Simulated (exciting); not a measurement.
# Electron–core-hole interaction in the K K spectrum of KLuS2, part 2 of 2

Wanted: the near-edge spectrum and the bound core excitons at the K K edge of KLuS2.

exciting sodium; X-ray absorption, core-level Bethe-Salpeter equation, exchange and statically screened direct term, Tamm-Dancoff, all-electron LAPW+lo LDA.

So far. Step 6 (Exchange alone): Maxima (height): 4.3 eV (0.54), 6.3 eV (0.37), 9.6 eV (0.90), 16.1 eV (0.60) and 18.8 eV (0.47). The spectrum is that of the independent-particle run within 1 %. Step 7 (A changed run): The input has a fault: far too few empty states in the screening. Against the singlet run the r.m.s. difference is 29 %. The highest maximum lies at 1.7 eV (1.32), against 2.0 eV (1.00). The first bright state moves from 0.11 to 0.03 eV. Too few states underscreen, so the attraction is too strong.

### 8. Coarser mesh

Changed against the first singlet run: k mesh from 3×3×3 to 2×2×2.

input.xml

```
<input>
  <title>KLuS2</title>
  <structure speciespath="." autormt="false" epslat="1.0e-5">
    <crystal>
      <basevect>3.7312642324 2.1542464090 13.7767333546</basevect>
      <basevect>-3.7312642324 2.1542464090 13.7767333546</basevect>
      <basevect>0.0000000000 -4.3084928179 13.7767333546</basevect>
    </crystal>
    <species speciesfile="Lu.xml" rmt="2.300">
      <atom coord="0.5000000000 0.5000000000 0.5000000000"/>
    </species>
    <species speciesfile="K.xml" rmt="2.464">
      <atom coord="0.0000000000 0.0000000000 0.0000000000"/>
    </species>
    <species speciesfile="S.xml" rmt="2.300">
      <atom coord="0.7663100000 0.7663100000 0.7663100000"/>
      <atom coord="0.2336900000 0.2336900000 0.2336900000"/>
    </species>
  </structure>
  <groundstate do="skip" xctype="LDA_PW" ngridk="3 3 3" rgkmax="7" gmaxvr="14" nempty="8" swidth="0.001" maxscl="100" epsengy="1e-5"/>
  <xs xstype="BSE" ngridk="2 2 2" ngridq="2 2 2" vkloff="0.097 0.273 0.493" rgkmax="7" nempty="48" gqmax="3" lmaxapwwf="5" lmaxemat="2" broad="0.01654" tevout="true">
    <energywindow intv="128.437 130.054" points="439"/>
    <screening screentype="full" nempty="74"/>
    <BSE xas="true" xasspecies="2" xasatom="1" xasedge="K" bsetype="singlet" nstlxas="1 44"/>
    <qpointset>
      <qpoint>0 0 0</qpoint>
    </qpointset>
    <plan>
      <doonly task="xsgeneigvec"/>
      <doonly task="writepmatxs"/>
      <doonly task="scrgeneigvec"/>
      <doonly task="scrwritepmat"/>
      <doonly task="screen"/>
      <doonly task="scrcoulint"/>
      <doonly task="exccoulint"/>
    </plan>
  </xs>
</input>
```

input.xml for the last start (plan only)

```
  <plan>
    <doonly task="bse"/>
  </plan>
```

Launch:

```console
$ OMP_NUM_THREADS=1 mpirun -n 4 exciting
$ OMP_NUM_THREADS=4 exciting
```

Numbers of over 12 decimals in the logs are rounded to 6 here.

What it wrote:

```text
| EXCITING SODIUM started for task xsgeneigvec ( 301)                          =
One-shot GS runs for BSE calculations
One-shot GS runs for k+qmt/2 grids
Info(xsgeneigvec): Generating eigenvectors for Q-point      1
Info(xsgeneigvec): Generation of eigenvectors finished
| EXCITING SODIUM started for task writepmatxs ( 320)                          =
Info(writepmatxs): Momentum matrix elements finished
| EXCITING SODIUM started for task scrgeneigvec ( 401)                         =
One-shot GS runs for BSE calculations
One-shot GS runs for k+qmt/2 grids
[...]
Info(setup_bse_block): Setting up RR part of hamiltonian
Info(setup_bse_block): Singlet spin state
Info(bse): Diagonalizing RR Hamiltonian (TDA)
Info(bse): Invoking Lapack routine ZHEEVR
       704 eigen solutions found in the interval:
         i1=       1 i2=     704
Info(bse): Writing excition energies and oscillator strengths to text file.
Info(makespectrum_dist): Making spectrum using formula for coupling with time reversed AR basis.
Info(makespectrum_dist): Using formalism for vanishing momentum transfer.
Info(writederived): Writing quantities derived from the macroscopic dielectric function.
Info(bselauncher): Spectrum finished for iqmt=  1
Info(bselauncher): All done for BSE type singlet
```

Elapsed: 3.5 min, on 4 MPI ranks of Arm Neoverse V2, shared host.

Wall time by task: xsgeneigvec 8.1 s, writepmatxs 4 s, scrgeneigvec 3.4 s, scrwritepmat 3.4 s, screen 23 s, scrcoulint 27 s, exccoulint 2.3 min, bse 1.8 s.

These settings are cheaper. Against the singlet run the r.m.s. difference is 6 %. The highest maximum lies at 2.3 eV (0.96), against 2.0 eV (1.00). The first bright state moves from 0.11 to 0.33 eV. The lowest bare transition of this run lies at 0.28 eV, against 0.00. A coarse mesh samples few band energies, and it inflates the long-range part of the attraction.

| E (eV) | first run | this run |
| --- | --- | --- |
| -3.0 | 0.03 | 0.03 |
| -2.0 | 0.04 | 0.04 |
| -1.0 | 0.08 | 0.08 |
| 0.0 | 0.26 | 0.22 |
| 1.0 | 0.74 | 0.71 |
| 2.0 | 1.00 | 0.89 |
| 3.0 | 0.86 | 0.85 |
| 4.0 | 0.56 | 0.58 |
| 5.0 | 0.48 | 0.44 |
| 6.0 | 0.59 | 0.57 |
| 7.0 | 0.72 | 0.79 |
| 8.0 | 0.88 | 0.82 |
| 9.0 | 0.69 | 0.72 |
| 10.0 | 0.45 | 0.46 |
| 11.0 | 0.39 | 0.41 |
| 12.0 | 0.35 | 0.34 |
| 13.0 | 0.36 | 0.37 |
| 14.0 | 0.39 | 0.40 |
| 15.0 | 0.48 | 0.48 |
| 16.0 | 0.42 | 0.45 |
| 17.0 | 0.33 | 0.33 |
| 18.0 | 0.30 | 0.31 |
| 19.0 | 0.32 | 0.33 |
| 20.0 | 0.45 | 0.47 |
| 21.0 | 0.39 | 0.42 |

### 9. The levels of theory side by side

```csv
level,curve passes 0.15 (eV),highest maximum (eV),its height
IP,1.8,9.6,0.90
RPA,1.8,9.6,0.90
singlet,-0.4,2.0,1.00
```

```csv
E (eV),IP,RPA,singlet
-3.0,0.01,0.01,0.03
-2.0,0.01,0.01,0.04
-1.0,0.02,0.02,0.08
0.0,0.03,0.03,0.26
1.0,0.08,0.08,0.74
2.0,0.18,0.18,1.00
3.0,0.35,0.35,0.86
4.0,0.52,0.52,0.56
5.0,0.39,0.39,0.48
6.0,0.35,0.35,0.59
7.0,0.33,0.33,0.72
8.0,0.39,0.39,0.88
9.0,0.69,0.69,0.69
10.0,0.84,0.84,0.45
11.0,0.63,0.63,0.39
12.0,0.55,0.55,0.35
13.0,0.49,0.49,0.36
14.0,0.45,0.45,0.39
15.0,0.45,0.45,0.48
16.0,0.59,0.59,0.42
17.0,0.57,0.57,0.33
18.0,0.50,0.50,0.30
19.0,0.46,0.46,0.32
20.0,0.47,0.47,0.45
21.0,0.65,0.65,0.39
```

### 10. Summary of results

| Quantity | Value |
| --- | --- |
| absorber and edge | K K, atom 2 |
| surroundings | 6 S at 3.15 Å (distorted octahedral, site symmetry -3m) |
| first bright state | 0.11 eV from the Kohn–Sham onset, on this mesh |
| highest maximum | 2.0 eV |
| cost of the BSE run | 14 min on 4 MPI ranks of Arm Neoverse V2, shared host; the last task ran on as many threads |

What this shows: Is a core exciton bound? Undecided on this mesh: the first bright state (over 5 % of the brightest) lies at 0.11 eV from the Kohn–Sham onset; weaker or dark states reach down to -1.28 eV. Exchange alone changes the independent-particle spectrum by 0.0 % r.m.s. A mesh of 27 points doesn't converge binding energies, and fine structure above the first lines is partly noise of the mesh. The kernel cutoff is low for a compact core orbital, so the effect of exchange is a lower bound. The zero comes from the shifted mesh, which comes near the band minimum without meeting it. The Kohn–Sham onset, 3507 eV, is no photon energy (tabulated edge of the element: 3608.4 eV): the scale needs a rigid shift. Bands and screening come from semilocal DFT, whose small gap overscreens. Vibrations and energy-dependent lifetimes are left out. The structure is a published determination, not relaxed.

[Banner, clock and machine lines of the logs are left out without a mark of their own.]

[Logs are printed without paths, hosts, clocks, repeated set-up lines and the standing remarks that a program may print on its own settings, such as how far it seeks lower states.]

[Hosts, paths, dates, database ids (printed as entryN), source tags and the programs' standing remarks are cut or masked in the printed files.]
